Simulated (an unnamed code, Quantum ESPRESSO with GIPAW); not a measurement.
# How far relaxation moves the shieldings of SiO2

Shieldings are sensitive to bond lengths. How much do they change when the atoms of SiO2 are relaxed?

Program: Quantum ESPRESSO with GIPAW 8.0dev (patched build). Level of theory: DFT, PBEsol, plane-wave PAW (pslibrary 1.0.0 recipes), relaxation. Results are calculated unless marked as measured.

**1. Set-up**

It takes space group Ama2 (No. 40, orthorhombic). Conventional cell: a = 8.277 Å, b = 8.809 Å, c = 4.962 Å, α = 90.00°, β = 90.00°, γ = 90.00°. Nearest to Si lie 4 O at 1.61 Å. Nearest to O lie 2 Si at 1.61 Å. Nearest to O lie 2 Si at 1.61 Å. Farther neighbours and most contacts between anions are not listed.

**2. Relaxing the atoms**

The atoms that the input leaves free are moved downhill until their forces fall under the threshold; the cell stays fixed.

Input file relax.in:

```
&control
  calculation = 'relax'
  prefix = 'x'
  outdir = './tmp/'
  pseudo_dir = './'
  nstep = 50
  forc_conv_thr = 6.0d-04
  etot_conv_thr = 1.0d-05
/
&system
  ibrav = 0
  nat = 12
  ntyp = 2
  ecutwfc = 50
  ecutrho = 330
  nbnd = 32
/
&electrons
  conv_thr = 1.0d-08
  mixing_beta = 0.7
  electron_maxstep = 100
/
&ions
/
ATOMIC_SPECIES
  Si 28.085 Si.pbesol-n-kjpaw_psl.1.0.0-gipaw.UPF
  O 15.999 O.pbesol-n-kjpaw_psl.1.0.0-gipaw.UPF
CELL_PARAMETERS angstrom
  8.27706003 0.00000000 0.00000000
  0.00000000 4.40433797 2.48101540
  0.00000000 -4.40433797 2.48101540
ATOMIC_POSITIONS crystal
  Si 0.06267094 0.65976343 0.33132652
  Si 0.56267094 0.33132652 0.65976343
  Si 0.43732906 0.65976343 0.33132652
  Si 0.93732906 0.33132652 0.65976343
  O 0.95668027 0.96807212 0.53467447
  O 0.50000000 0.39658322 0.39658322
  O 0.04331973 0.53467447 0.96807212
  O 0.75000000 0.42638748 0.73876801
  O 0.45668027 0.53467447 0.96807212
  O 0.25000000 0.73876801 0.42638748
  O 0.54331973 0.96807212 0.53467447
  O 0.00000000 0.39658322 0.39658322
K_POINTS automatic
  2 3 3 0 0 0
```

Launch:

```sh
mpirun -np 4 pw.x -nk 4 -in relax.in > relax.out
```

The program printed:

```text
using ibrav=0 with symmetry is DISCOURAGED, use correct ibrav instead

     bravais-lattice index     =            0
     lattice parameter (alat)  =      15.6414  a.u.
     unit-cell volume          =    1220.7108 (a.u.)^3
     number of atoms/cell      =           12
     number of atomic types    =            2
     number of electrons       =        64.00
     number of Kohn-Sham states=           32
     kinetic-energy cutoff     =      50.0000  Ry
     charge density cutoff     =     330.0000  Ry
     scf convergence threshold =      1.0E-08
     mixing beta               =       0.7000
     number of iterations used =            8  plain     mixing
     energy convergence thresh.=      1.0E-05
     force convergence thresh. =      6.0E-04
     Exchange-correlation= SLA-PW-PSX-PSC
                           (   1   4  10   8   0   0   0)
     nstep                     =           50

     celldm(1)=  15.641377  celldm(2)=   0.000000  celldm(3)=   0.000000
     celldm(4)=   0.000000  celldm(5)=   0.000000  celldm(6)=   0.000000

     crystal axes: (cart. coord. in units of alat)
               a(1) = (   1.000000   0.000000   0.000000 )
               a(2) = (   0.000000   0.532114   0.299746 )
               a(3) = (   0.000000  -0.532114   0.299746 )

     reciprocal axes: (cart. coord. in units 2 pi/alat)
               b(1) = (  1.000000  0.000000 -0.000000 )
               b(2) = ( -0.000000  0.939649  1.668079 )
               b(3) = (  0.000000 -0.939649  1.668079 )

     PseudoPot. # 1 for Si read from file:
     ./Si.pbesol-n-kjpaw_psl.1.0.0-gipaw.UPF

     PseudoPot. # 2 for O  read from file:
     ./O.pbesol-n-kjpaw_psl.1.0.0-gipaw.UPF

     atomic species   valence    mass     pseudopotential
     Si                4.00    28.08500     Si( 1.00)
     O                 6.00    15.99900     O ( 1.00)

      4 Sym. Ops. (no inversion) found ( 2 have fractional translation)

   Cartesian axes

     site n.     atom                  positions (alat units)
         1        Si     tau(   1) = (   0.0626709   0.1747658   0.2970752  )
         2        Si     tau(   2) = (   0.5626709  -0.1747658   0.2970752  )
         3        Si     tau(   3) = (   0.4373291   0.1747658   0.2970752  )
         4        Si     tau(   4) = (   0.9373291  -0.1747658   0.2970752  )
         5        O      tau(   5) = (   0.9566803   0.2306169   0.4504422  )
         6        O      tau(   6) = (   0.5000000   0.0000000   0.2377484  )
         7        O      tau(   7) = (   0.0433197  -0.2306169   0.4504422  )
         8        O      tau(   8) = (   0.7500000  -0.1662220   0.3492507  )
         9        O      tau(   9) = (   0.4566803  -0.2306169   0.4504422  )
        10        O      tau(  10) = (   0.2500000   0.1662220   0.3492507  )
        11        O      tau(  11) = (   0.5433197   0.2306169   0.4504422  )
        12        O      tau(  12) = (   0.0000000   0.0000000   0.2377484  )

     number of k points=     8
                       cart. coord. in units 2pi/alat
        k(    1) = (   0.0000000   0.0000000   0.0000000), wk =   0.1111111
        k(    2) = (   0.0000000  -0.3132162   0.5560264), wk =   0.4444444
        k(    3) = (   0.0000000   0.0000000   1.1120528), wk =   0.2222222
        k(    4) = (   0.0000000   0.6264324  -0.0000000), wk =   0.2222222
        k(    5) = (  -0.5000000   0.0000000   0.0000000), wk =   0.1111111
        k(    6) = (  -0.5000000  -0.3132162   0.5560264), wk =   0.4444444
        k(    7) = (  -0.5000000   0.0000000   1.1120528), wk =   0.2222222
        k(    8) = (  -0.5000000   0.6264324  -0.0000000), wk =   0.2222222

     Dense  grid:   123549 G-vectors     FFT dimensions: (  96,  60,  60)

     Smooth grid:    58319 G-vectors     FFT dimensions: (  72,  45,  45)

     Check: negative core charge=   -0.000003

     Initial potential from superposition of free atoms

     starting charge      63.9978, renormalised to      64.0000
     Starting wfcs are   48 randomized atomic wfcs

     Self-consistent Calculation

     iteration #  1     ecut=    50.00 Ry     beta= 0.70
     Davidson diagonalization with overlap
     ethr =  1.00E-02,  avg # of iterations =  2.0

     total energy              =    -510.46266702 Ry
     estimated scf accuracy    <       3.82947028 Ry

     iteration #  2     ecut=    50.00 Ry     beta= 0.70
     Davidson diagonalization with overlap
     ethr =  5.98E-03,  avg # of iterations =  6.6

     total energy              =    -512.86465747 Ry
     estimated scf accuracy    <       1.77037346 Ry

     iteration #  3     ecut=    50.00 Ry     beta= 0.70
     Davidson diagonalization with overlap
     ethr =  2.77E-03,  avg # of iterations =  2.0

     total energy              =    -512.76694525 Ry
     estimated scf accuracy    <       0.45441958 Ry

     iteration #  4     ecut=    50.00 Ry     beta= 0.70
     Davidson diagonalization with overlap
     ethr =  7.10E-04,  avg # of iterations =  6.0

     total energy              =    -513.11649641 Ry
     estimated scf accuracy    <       0.14593015 Ry

     iteration #  5     ecut=    50.00 Ry     beta= 0.70
     Davidson diagonalization with overlap
     ethr =  2.28E-04,  avg # of iterations =  5.0

     total energy              =    -513.17957845 Ry
[...]
NEW-OLD atomic charge density approx. for the potential

     Check: negative core charge=   -0.000003

     Self-consistent Calculation

[...]
End of self-consistent calculation
     [one-electron energies left out]

!    total energy              =    -513.18858029 Ry
     total all-electron energy =     -3517.615556 Ry
[...]
The total energy is the sum of the following terms:
     one-electron contribution =    -192.59284971 Ry
     hartree contribution      =     128.47522357 Ry
     xc contribution           =     -84.80692679 Ry
     ewald contribution        =    -152.68626187 Ry
     one-center paw contrib.   =    -211.57776549 Ry

     convergence has been achieved in  11 iterations

     Forces acting on atoms (cartesian axes, Ry/au):

[...]
Total force =     0.004015     Total SCF correction =     0.000034
     Energy error            =      2.6E-04 Ry
     Gradient error          =      1.5E-03 Ry/Bohr

     number of scf cycles    =   5
     number of bfgs steps    =   4

     energy             old  =    -513.1883229515 Ry
     energy             new  =    -513.1885802912 Ry

     CASE: energy            _new < energy            _old

     new trust radius        =       0.0116726223 bohr
     new conv_thr            =       0.0000000003 Ry

ATOMIC_POSITIONS (crystal)
[...]
XML data file
     NEW-OLD atomic charge density approx. for the potential

     Check: negative core charge=   -0.000003

     Self-consistent Calculation

[...]
End of self-consistent calculation
     [one-electron energies left out]

!    total energy              =    -513.18864033 Ry
     total all-electron energy =     -3517.615616 Ry
[...]
The total energy is the sum of the following terms:
     one-electron contribution =    -191.91804663 Ry
     hartree contribution      =     128.13970972 Ry
     xc contribution           =     -84.78058561 Ry
     ewald contribution        =    -153.05332553 Ry
     one-center paw contrib.   =    -211.57639229 Ry

     convergence has been achieved in  14 iterations

     Forces acting on atoms (cartesian axes, Ry/au):

[...]
Total force =     0.001229     Total SCF correction =     0.000002
     Energy error            =      6.0E-05 Ry
     Gradient error          =      3.7E-04 Ry/Bohr

     number of scf cycles    =   6
     number of bfgs steps    =   5

     energy             old  =    -513.1885802912 Ry
     energy             new  =    -513.1886403344 Ry

     CASE: energy            _new < energy            _old

     new trust radius        =       0.0005736841 bohr
     new conv_thr            =            1.0E-10 Ry

ATOMIC_POSITIONS (crystal)
[...]
XML data file
     NEW-OLD atomic charge density approx. for the potential

     Check: negative core charge=   -0.000003

     Self-consistent Calculation

[...]
Threshold (ethr) on eigenvalues was too large:
     Diagonalizing with lowered threshold

[...]
total energy              =    -513.18864078 Ry
[...]
iteration #  4     ecut=    50.00 Ry     beta= 0.70
     Davidson diagonalization with overlap
     ethr =  1.44E-11,  avg # of iterations =  2.0

     total energy              =    -513.18864078 Ry
     estimated scf accuracy    <          2.1E-09 Ry

     iteration #  5     ecut=    50.00 Ry     beta= 0.70
     Davidson diagonalization with overlap
     ethr =  3.33E-12,  avg # of iterations =  7.2

     total energy              =    -513.18864078 Ry
     estimated scf accuracy    <          2.0E-09 Ry

     iteration #  6     ecut=    50.00 Ry     beta= 0.70
     Davidson diagonalization with overlap
     ethr =  3.06E-12,  avg # of iterations =  1.9

     total energy              =    -513.18864078 Ry
     estimated scf accuracy    <          4.0E-10 Ry

     iteration #  7     ecut=    50.00 Ry     beta= 0.70
     Davidson diagonalization with overlap
     ethr =  6.32E-13,  avg # of iterations =  6.8

     total energy              =    -513.18864078 Ry
     estimated scf accuracy    <          3.8E-10 Ry

     iteration #  8     ecut=    50.00 Ry     beta= 0.70
     Davidson diagonalization with overlap
     ethr =  5.97E-13,  avg # of iterations =  1.9

     End of self-consistent calculation
     [one-electron energies left out]

!    total energy              =    -513.18864078 Ry
     total all-electron energy =     -3517.615617 Ry
     estimated scf accuracy    <          8.7E-11 Ry

     The total energy is the sum of the following terms:
     one-electron contribution =    -191.93298114 Ry
     hartree contribution      =     128.14712661 Ry
     xc contribution           =     -84.78118792 Ry
     ewald contribution        =    -153.04517393 Ry
     one-center paw contrib.   =    -211.57642440 Ry

     convergence has been achieved in   8 iterations

     Forces acting on atoms (cartesian axes, Ry/au):

[...]
atom    8 type  2   force =     0.00000000    0.00012033    0.00005993
     atom    9 type  2   force =     0.00015983    0.00007377   -0.00018704
     atom   10 type  2   force =     0.00000000   -0.00012033    0.00005993
     atom   11 type  2   force =    -0.00015983   -0.00007377   -0.00018704
     atom   12 type  2   force =     0.00000000   -0.00000000   -0.00007237

     Total force =     0.000712     Total SCF correction =     0.000022
     Energy error            =      4.5E-07 Ry
     Gradient error          =      1.9E-04 Ry/Bohr

     bfgs converged in   7 scf cycles and   6 bfgs steps
     (criteria: energy <  1.0E-05 Ry, force <  6.0E-04 Ry/Bohr)

     End of BFGS Geometry Optimization

     Final energy             =    -513.1886407843 Ry

     File ./tmp/x.bfgs deleted, as requested
Begin final coordinates

ATOMIC_POSITIONS (crystal)
[...]
O                0.7500000000        0.4310629843        0.7432902181
O                0.4544141589        0.5369554976        0.9665603267
O                0.2500000000        0.7432902181        0.4310629843
O                0.5455858411        0.9665603267        0.5369554976
O                0.0000000000        0.3914482763        0.3914482763
End final coordinates

     XML data file, charge density, pseudopotentials, collected wavefunctions

   JOB DONE.
```

It took 3.4 min on 4 MPI ranks of Arm Neoverse V2, shared host; peak memory 1 GiB; 14 min of CPU time.

Relaxation path:

```csv
step,energy less that of the first step (eV),largest force (eV/Å)
1,0.0000,0.1521
2,-0.0033,0.1333
3,-0.0066,0.1128
4,-0.0104,0.0849
5,-0.0139,0.0390
6,-0.0147,0.0128
7,-0.0147,0.0066
```

The atoms that moved most (Å):

```csv
atom,dx,dy,dz,length
O6,0.000,0.000,-0.025,0.025
O12,0.000,0.000,-0.025,0.025
O9,-0.019,0.017,0.002,0.025
O7,0.019,0.017,0.002,0.025
O5,-0.019,-0.017,0.002,0.025
O11,0.019,-0.017,0.002,0.025
O10,0.000,-0.001,0.023,0.023
O8,0.000,0.001,0.023,0.023
```

The relaxed structure:

```
CELL_PARAMETERS angstrom
8.27706 0.00000 0.00000
0.00000 4.40434 2.48102
0.00000 -4.40434 2.48102
ATOMIC_POSITIONS crystal
Si 0.06263 0.65966 0.33120
Si 0.56263 0.33120 0.65966
Si 0.43737 0.65966 0.33120
Si 0.93737 0.33120 0.65966
O 0.95441 0.96656 0.53696
O 0.50000 0.39145 0.39145
O 0.04559 0.53696 0.96656
O 0.75000 0.43106 0.74329
O 0.45441 0.53696 0.96656
O 0.25000 0.74329 0.43106
O 0.54559 0.96656 0.53696
O 0.00000 0.39145 0.39145
```

The relaxation ends 1.2 meV an atom lower, with a largest force of 0.0066 eV/Å.

**3. Shieldings on the relaxed structure**

The current that a uniform magnetic field induces gives the shielding at each nucleus.

pw.x and gipaw.x (a patched development version of Quantum ESPRESSO), PBEsol, 55 Ry, mesh 2×4×4.

Input file nmr.in:

```
&inputgipaw
  job = 'nmr'
  prefix = 'x'
  tmp_dir = './tmp/'
  restart_mode = 'from_scratch'
  verbosity = 'low'
  q_gipaw = 0.01
  spline_ps = .true.
  conv_threshold = 1.0d-11
  use_nmr_macroscopic_shape = .false.
  pawproj(1) = .true.
  pawproj(2) = .true.
/
```

Launch:

```sh
mpirun -np 4 gipaw.x -in nmr.in > nmr.out
```

The program printed:

```text
[banner, memory and clock lines left out]
[a note of our patched build left out]

     Parallelizing q-star over 1 images

     IMPORTANT: XC functional enforced from input :
     Exchange-correlation= PBESOL
                           (   1   4  10   8   0   0   0)
     Any further DFT definition will be discarded
     Please, verify this is what you really want

     Check: negative core charge=   -0.000003
[...]
alpha_pv=     38.3742 eV

     spline_ps is .false., expect some extrapolation errors

     q-space interpolation up to    66.00 Rydberg

     GIPAW job: nmr
     NMR macroscopic correction: no
[...]
Computing the magnetic susceptibility     isolve=0    ethr=  0.1000E-10
     Starting from scratch
     k-point #    1 of    14      pool #  1    cpu time:       1.0
[...]
End of magnetic susceptibility calculation

     f-sum rule (1st term):
           -60.2913          0.0000          0.0000
             0.0000        -60.2909         -0.0000
             0.0000         -0.0000        -60.2910

[...]
Atom  3  Si  pos: (  0.437368  0.174777  0.297005)  Total sigma:         430.20
[...]
Atom  4  Si  pos: (  0.937368 -0.174777  0.297005)  Total sigma:         430.20
[...]
Atom  5  O   pos: (  0.954414  0.228599  0.450673)  Total sigma:         210.10
[...]
O       5    anisotropy:     85.84    eta:    0.0355
[...]
Atom  6  O   pos: (  0.500000 -0.000000  0.234670)  Total sigma:         210.31
[...]
O       6    anisotropy:     87.43    eta:    0.0493
[...]
Atom  7  O   pos: (  0.045586 -0.228599  0.450673)  Total sigma:         210.10
[...]
Atom  8  O   pos: (  0.750000 -0.166140  0.352008)  Total sigma:         210.87
[...]
O       8    anisotropy:     86.52    eta:    0.0661
[...]
Atom  9  O   pos: (  0.454414 -0.228599  0.450673)  Total sigma:         210.10
[...]
Atom 10  O   pos: (  0.250000  0.166140  0.352008)  Total sigma:         210.87
[...]
Atom 11  O   pos: (  0.545586  0.228599  0.450673)  Total sigma:         210.10
[...]
Atom 12  O   pos: (  0.000000 -0.000000  0.234670)  Total sigma:         210.31
[...]
```

Run time: 10 min. Hardware: 4 MPI ranks; peak memory 0.56 GiB.

Before and after:

```csv
site,atom no.,mean bond before (Å),after (Å),σ_iso before (ppm),after (ppm)
Si,1,1.611,1.619,432.0,430.2
O(1),5,1.611,1.618,212.3,210.1
O(2),6,1.613,1.621,212.4,210.3
O(3),8,1.611,1.618,212.9,210.9
```

**4. Summary of results**

```json
{
  "σ_iso of Si": "430.2 ppm",
  "σ_iso of O(1)": "210.1 ppm",
  "σ_iso of O(2)": "210.3 ppm",
  "σ_iso of O(3)": "210.9 ppm"
}
```

**Reading.** The largest change of shielding is -2.2 ppm, on O(1). The largest move of an atom is 0.025 Å in the cell's frame. In PBE checks against another PAW code, field gradients made this way came out (cores as stored) 4 to 9 % larger on O (three silicas and corundum) and 6 % smaller on Al (corundum alone). This build of gipaw.x prints that it is not audited and that its numbers are no references by themselves. The session's other runs are not shown; 0 of its 12 runs failed.

[Banner, clock, file and message-heading lines were taken out of the pw.x and gipaw.x logs.]

[Logs are printed without paths, hosts, clocks, repeated set-up lines and the standing remarks that a program may print on its own settings, such as how far it seeks lower states.]

[Hosts, paths, dates, database ids (printed as entryN), source tags and the programs' standing remarks are cut or masked in the printed files.]
